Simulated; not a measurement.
Two G0W0 runs on GaS (layers cut from the bulk crystal).

The cell holds 4 atoms: 2 S and 2 Ga. Its edges and angles: a = 3.548 Å, b = 3.548 Å, c = 32.400 Å, α = 90.0°, β = 90.0°, γ = 120.0°. It derives from GaS. Vacuum lies along c.

```xyz
4
Lattice="3.5480 0.0000 0.0000 -1.7740 3.0727 0.0000 0.0000 0.0000 32.4000" Properties=species:S:1:pos:R:3
S     2.2811    0.7315   13.8981
Ga   -1.2669    2.7799   14.9900
Ga   -1.2669    2.7799   17.4100
S     0.5071    1.7557   18.5019
```

The structure was relaxed with PBEsol-D3(BJ). The runs that relaxed it are not among those shown.

The first (start PBEsol, 6×6×1 mesh, 283 empty bands, screening to 50 eV, PAW set soft_1 files; 4 threads of Arm Neoverse V2, shared host) gave, on its mesh: starting gap 2.68 eV, G0W0 gap 4.03 eV, mean of 1 + 4πα/V (set by the cell height) 2.03, 69 s.

Question: The second changes empty bands from 283 to 118 and screening cutoff (eV) from 50.0 to 28. What does it give?

It gave: starting gap 2.68 eV, G0W0 gap 3.97 eV, mean of 1 + 4πα/V (set by the cell height) 2.03, 24 s. The G0W0 gap moves by −0.07 eV, +0.00 eV from the start and −0.07 eV from the correction. Σc changes by +0.25 eV at the valence top and +0.18 eV at the conduction bottom, and Σx − Vxc between them by +0.0001 eV.

Limits: not at the basis limit; coarse mesh for a sheet; no spin-orbit coupling.

[Paths, hosts, dates, memory and timing lines, banners, echoed tables and standing remarks are left out of the program output.]

[Logs are printed without paths, hosts, clocks, repeated set-up lines and the standing remarks that a program may print on its own settings, such as how far it seeks lower states.]

[Runs of the session that timed out or met a known fault of the program may be left out.]

[Cells called generated may have been cut or substituted from an entry of the Crystallography Open Database or the Materials Project.]

[Hosts, paths, dates, database ids (printed as entryN), source tags and the programs' standing remarks are cut or masked in the printed files.]
